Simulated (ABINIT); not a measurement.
## A GW chain in ABINIT: AlAs (F-43m)

How does a plane-wave GW calculation on AlAs (F-43m) run from the first input to the gap?

Main program and level: ABINIT 10.8.3; PBE and many-body steps on it, plane waves.

**What was measured.**

- Gap 3.018 eV: lowest direct gap at Gamma; earlier measurement quoted from literature, technique not stated; 300 K; bulk crystal (pure AlAs, literature value used as model input) (quoted in “Simultaneous Measurement of Mid-Infrared Refractive Indices in Thin-Film Heterostructures: Methodology and Results for GaAs/AlGaAs”, 2023, arxiv:2301.08293).

## Step 1: Set-up

The structure is cubic, space group F-43m (No. 216). Conventional cell: a = 5.661 Å, b = 5.661 Å, c = 5.661 Å, α = 90.00°, β = 90.00°, γ = 90.00°. Nearest to Al lie 4 As at 2.45 Å. As has 4 Al at 2.45 Å nearest. Farther neighbours are not listed.

Coordinates:

```cif
data_structure
_symmetry_space_group_name_H-M 'F-43m'
_symmetry_Int_Tables_number 216
_cell_length_a 5.6608
_cell_length_b 5.6608
_cell_length_c 5.6608
_cell_angle_alpha 90.000
_cell_angle_beta 90.000
_cell_angle_gamma 90.000
_cell_volume 181.40
loop_
_atom_site_label
_atom_site_type_symbol
_atom_site_symmetry_multiplicity
_atom_site_Wyckoff_symbol
_atom_site_fract_x
_atom_site_fract_y
_atom_site_fract_z
_atom_site_occupancy
Al1 Al 4 a 0.00000 0.00000 0.00000 1
As1 As 4 d 0.25000 0.25000 0.75000 1
```

The cell and positions come from the Crystallography Open Database and are kept as given unless a step says otherwise.

## Step 2: Ground state

This step: ABINIT 10.8.3; DFT, PBE with spin-orbit coupling, plane waves, norm-conserving pseudopotentials.

The ground-state density comes first.

Contents of run.abi:

```
acell 3*1.0 Angstrom
rprim 
  0.000000000000 2.830400000000 2.830400000000
  2.830400000000 0.000000000000 2.830400000000
  2.830400000000 2.830400000000 -0.000000000000
ntypat 2
znucl 13 33
natom 2
typat 1 2
xred 
  0.000000000000 0.000000000000 0.000000000000
  0.250000000000 0.250000000000 0.250000000000
pp_dirpath "pseudos"
pseudos "Al.upf, As.upf"
ecut 38
nspinor 2
ngkpt 6 6 6
nshiftk 1
shiftk 0 0 0
kptopt 1
chksymbreak 0
nband 28
occopt 1
tolvrs 1e-10
nstep 60
prtwf 0
optforces 0
optstress 0
indata_prefix "in"
outdata_prefix "out"
tmpdata_prefix "tmp"
```

Command:

```
$ OMP_NUM_THREADS=1 mpirun -n 4 abinit run.abi > log
```

Numbers of over 12 decimals in the logs are rounded to 6 here.

Output:

```text
.Version 10.8.3 of ABINIT. v10.8.2 released Aug 2026.

 Symmetries : space group F-4 3 m (#216); Bravais cF (face-center cubic)
================================================================================
 Values of the parameters that define the memory need of the present run
     intxc =       0    ionmov =       0      iscf =       7    lmnmax =      15
     lnmax =      15     mgfft =      45  mpssoang =       5    mqgrid =    3001
     natom =       2  nloc_mem =       1    nspden =       1   nspinor =       2
    nsppol =       1      nsym =      24    n1xccc =    2501    ntypat =       2
    occopt =       1   xclevel =       2
-    mband =          28        mffmem =           1         mkmem =           4
       mpw =        3479          nfft =       91125          nkpt =          16
================================================================================
  Rough estimation (10% accuracy) of disk space for files :
================================================================================

--------------------------------------------------------------------------------
------------- Echo of variables that govern the present computation ------------
--------------------------------------------------------------------------------
 -outvars: echo values of preprocessed input variables --------
            acell      1.8897261259E+00  1.8897261259E+00  1.8897261259E+00 Bohr

      chksymbreak           0
             ecut      3.80000000E+01 Hartree
-          fftalg         312

              ixc     -101130
              kpt      0.00000000E+00  0.00000000E+00  0.00000000E+00
                       1.66666667E-01  0.00000000E+00  0.00000000E+00
                       3.33333333E-01  0.00000000E+00  0.00000000E+00
                       5.00000000E-01  0.00000000E+00  0.00000000E+00
                       1.66666667E-01  1.66666667E-01  0.00000000E+00
                       3.33333333E-01  1.66666667E-01  0.00000000E+00
                       5.00000000E-01  1.66666667E-01  0.00000000E+00
                      -3.33333333E-01  1.66666667E-01  0.00000000E+00
                      -1.66666667E-01  1.66666667E-01  0.00000000E+00
   [... 5 further rows ...]
                      -3.33333333E-01  3.33333333E-01  1.66666667E-01
                      -3.33333333E-01  5.00000000E-01  1.66666667E-01
         kptrlatt        6    0    0      0    6    0      0    0    6
          kptrlen      4.53850618E+01
P           mkmem           4
            natom           2
            nband          28
            ngfft          45      45      45
             nkpt          16
          nspinor           2
            nstep          60
             nsym          24
           ntypat           2
              occ      1.000000  1.000000  1.000000  1.000000  1.000000  1.000000
                       1.000000  1.000000  1.000000  1.000000  1.000000  1.000000
                       1.000000  1.000000  1.000000  1.000000  1.000000  1.000000
                       0.000000  0.000000  0.000000  0.000000  0.000000  0.000000
                       0.000000  0.000000  0.000000  0.000000
        optforces           0
        optstress           0
            prtwf           0
            rprim      0.0000000000E+00  2.8304000000E+00  2.8304000000E+00
[...]
spgroup         216

           tolvrs      1.00000000E-10

             xred      0.0000000000E+00  0.0000000000E+00  0.0000000000E+00
[...]
znucl       13.00000   33.00000

================================================================================

 chkinp: Checking input parameters for consistency.

================================================================================
== DATASET  1 ==================================================================
-   mpi_nproc: 4, omp_nthreads: 1 (-1 if OMP is not activated)

--- !DatasetInfo
iteration_state: {dtset: 1, }
dimensions: {natom: 2, nkpt: 16, mband: 28, nsppol: 1, nspinor: 2, nspden: 1, mpw: 3479, }
cutoff_energies: {ecut:  38.0, pawecutdg:  -1.0, }
electrons: {nelect:   1.80000000E+01, charge:   0.00000000E+00, occopt:   1.00000000E+00, tsmear:   1.00000000E-02, }

 Real(R)+Recip(G) space primitive vectors, cartesian coordinates (Bohr,Bohr^-1):
 R(1)=  0.0000000  5.3486808  5.3486808  G(1)= -0.0934810  0.0934810  0.0934810
 R(2)=  5.3486808  0.0000000  5.3486808  G(2)=  0.0934810 -0.0934810  0.0934810
 R(3)=  5.3486808  5.3486808  0.0000000  G(3)=  0.0934810  0.0934810 -0.0934810
 Unit cell volume ucvol=  3.0603426E+02 bohr^3
 Angles (23,13,12)=  6.00000000E+01  6.00000000E+01  6.00000000E+01 degrees

 getcut: wavevector=  0.0000  0.0000  0.0000  ngfft=  45  45  45
         ecut(hartree)=     38.000   => boxcut(ratio)=   2.09621

--- Pseudopotential description ------------------------------------------------
- Al Generated using ONCVPSP code by D. R. Hamann
- 13.00000   3.00000  180423                  znucl, zion, pspdat
12 -101130 2 -1 1876                          pspcod,pspxc,lmax,lloc,mmax
     nproj     2     3     2     0
     spin-orbit psp
        nprojso     4     3     0
  pspatm : epsatm=    4.08388406
         --- l  ekb(1:nproj) -->
[...]
1    7.297014    0.832643    0.000200
[...]
spin-orbit 1    0.234230   -0.014006    0.008835   -0.000023
  spin-orbit 2    0.000885   -0.000331    0.000127
 pspatm: atomic psp has been read  and splines computed

- As Generated using ONCVPSP code by D. R. Hamann
- 33.00000  15.00000  180423                  znucl, zion, pspdat
12 -101130 2 -1 1358                          pspcod,pspxc,lmax,lloc,mmax
     nproj     2     4     2     0
     spin-orbit psp
        nprojso     4     3     0
  pspatm : epsatm=   28.91507663
         --- l  ekb(1:nproj) -->
[...]
1    5.654615    1.089084    0.008635    0.000076
             2  -10.033411   -4.077131
  spin-orbit 1    0.424743   -0.229476    0.054968   -0.003028
  spin-orbit 2    0.015684    0.012181   -0.000064
 pspatm: atomic psp has been read  and splines computed

   5.93981292E+02                                ecore*ucvol(ha*bohr**3)
--------------------------------------------------------------------------------

_setup2: Arith. and geom. avg. npw (full set) are    3419.949    3419.916

================================================================================

--- !BeginCycle
iteration_state: {dtset: 1, }
solver: {iscf: 7, nstep: 60, nline: 4, wfoptalg: 0, }
tolerances: {tolvrs: 1.00E-10, }

     iter   Etot(hartree)      deltaE(h)  residm     vres2
 ETOT  1  -107.29091668963    -1.073E+02 1.355E+00 2.531E+01
 ETOT  2  -108.37961784045    -1.089E+00 7.654E-02 1.094E+02
 ETOT  3  -108.38955471827    -9.937E-03 8.768E-03 3.298E+01
 ETOT  4  -108.39381849610    -4.264E-03 6.155E-03 5.724E-02
 ETOT  5  -108.39382270609    -4.210E-06 1.825E-03 1.241E-02
 ETOT  6  -108.39382401981    -1.314E-06 1.623E-03 2.273E-04
 ETOT  7  -108.39382403948    -1.967E-08 6.642E-04 1.329E-06
 ETOT  8  -108.39382403955    -7.634E-11 4.994E-04 8.717E-08
 ETOT  9  -108.39382403955     2.203E-12 2.905E-04 3.000E-08
 ETOT 10  -108.39382403956    -5.215E-12 2.698E-04 8.644E-11

 At SCF step   10       vres2   =  8.64E-11 < tolvrs=  1.00E-10 =>converged.

--- !ResultsGS
iteration_state: {dtset: 1, }
comment   : Summary of ground state results
lattice_vectors:
- [  0.0000000,   5.3486808,   5.3486808, ]
- [  5.3486808,   0.0000000,   5.3486808, ]
- [  5.3486808,   5.3486808,  -0.0000000, ]
lattice_lengths: [   7.56418,    7.56418,    7.56418, ]
lattice_angles: [ 60.000,  60.000,  60.000, ] # degrees, (23, 13, 12)
lattice_volume:   3.0603426E+02
convergence: {deltae: -5.215E-12, res2:  8.644E-11, residm:  2.698E-04, diffor:  0.000E+00, }
etotal    :  -1.08393824E+02
entropy   :   0.00000000E+00
fermie    :   1.34949964E-01
cartesian_stress_tensor: null
pressure_GPa: null
xred      :
- [  0.0000E+00,   0.0000E+00,   0.0000E+00, Al]
- [  2.5000E-01,   2.5000E-01,   2.5000E-01, As]
cartesian_forces: null
force_length_stats: {min: null, max: null, mean: null, }

 Integrated electronic density in atomic spheres:
 ------------------------------------------------
 Atom  Sphere_radius  Integrated_density
    1        2.00000          0.89570671
    2        2.00000         12.42827263
================================================================================

 ----iterations are completed or convergence reached----

 Mean square residual over all n,k,spin=   12.966E-07; max=  26.980E-05
 reduced coordinates (array xred) for    2 atoms
       0.000000000000      0.000000000000      0.000000000000
       0.250000000000      0.250000000000      0.250000000000
 rms dE/dt=  0.0000E+00; max dE/dt=  0.0000E+00; dE/dt below (all hartree)
    1       0.000000000000      0.000000000000      0.000000000000
    2       0.000000000000      0.000000000000      0.000000000000

 cartesian coordinates (angstrom) at end:
    1      0.000000     0.000000     0.000000
    2      1.415200     1.415200     1.415200
 length scales=  1.889726125908  1.889726125908  1.889726125908 bohr
              =  1.000000000000  1.000000000000  1.000000000000 angstroms
 prteigrs : about to open file out_EIG
 Fermi (or HOMO) energy (hartree) =   0.13495   Average Vxc (hartree)=  -0.34167
 Eigenvalues (hartree) for nkpt=  16  k points:
 kpt#   1, nband= 28, wtk=  0.00463, kpt=  0.0000  0.0000  0.0000 (reduced coord)
  -1.14998   -1.14998   -1.14998   -1.14998   -1.12343   -1.12343   -1.12317   -1.12317
  -1.12317   -1.12317   -0.30484   -0.30484    0.12396    0.12396    0.13495    0.13495
   0.13495    0.13495    0.20655    0.20655    0.28831    0.28831    0.28951    0.28951
   0.28951    0.28951    0.45824    0.46149
 prteigrs : prtvol=0 or 1, do not print more k-points.

--- !EnergyTerms
iteration_state     : {dtset: 1, }
comment             : Components of total free energy in Hartree
kinetic             :  7.69997162496811E+01
hartree             :  3.74517539306281E+01
xc                  : -2.48452448139663E+01
Ewald energy        : -5.35193629854688E+01
psp_core            :  1.94089804500882E+00
local_psp           : -9.45896830518087E+01
non_local_psp       : -5.18319014136307E+01
total_energy        : -1.08393824039556E+02
total_energy_eV     : -2.94954621261927E+03
band_energy         : -1.16603817497715E+01

== END DATASET(S) ==============================================================
================================================================================

 -outvars: echo values of variables after computation  --------
           etotal     -1.0839382404E+02
            nband          28
             nkpt          16
          spgroup         216
 [... the other variables as echoed above ...]

 Calculation completed.
```

Run time: 40 s. Hardware: 4 MPI ranks of Arm Neoverse V2, shared host; peak memory 0.38 GiB.

This step gave:

```yaml
total_energy: -2949.5462 eV
gap: 1.337 eV
k_of_the_valence_top: 0, 0, 0
k_of_the_conduction_bottom: 0.5, 0.5, 0
least_direct_gap: 1.948 eV
```

The gap is indirect, with the least direct gap 0.61 eV higher.

[end of part 1 of 3]

[Paths, hosts, dates, memory and timing lines, banners, echoed tables and standing remarks are left out of the program output.]

[Logs are printed without paths, hosts, clocks, repeated set-up lines and the standing remarks that a program may print on its own settings, such as how far it seeks lower states.]

[Runs of the session that timed out or met a known fault of the program may be left out.]

[Hosts, paths, dates, database ids (printed as entryN), source tags and the programs' standing remarks are cut or masked in the printed files.]

[G0W0 gaps are taken among the corrected bands and points alone; a level outside them can change the order at an edge.]

[Where the unnamed code stands beside ABINIT at settings called matched, ABINIT's density can come from a denser mesh and the files from another edition; pairs whose starting gaps differed by over 0.03 eV were left out, so agreement reads better than it is.]
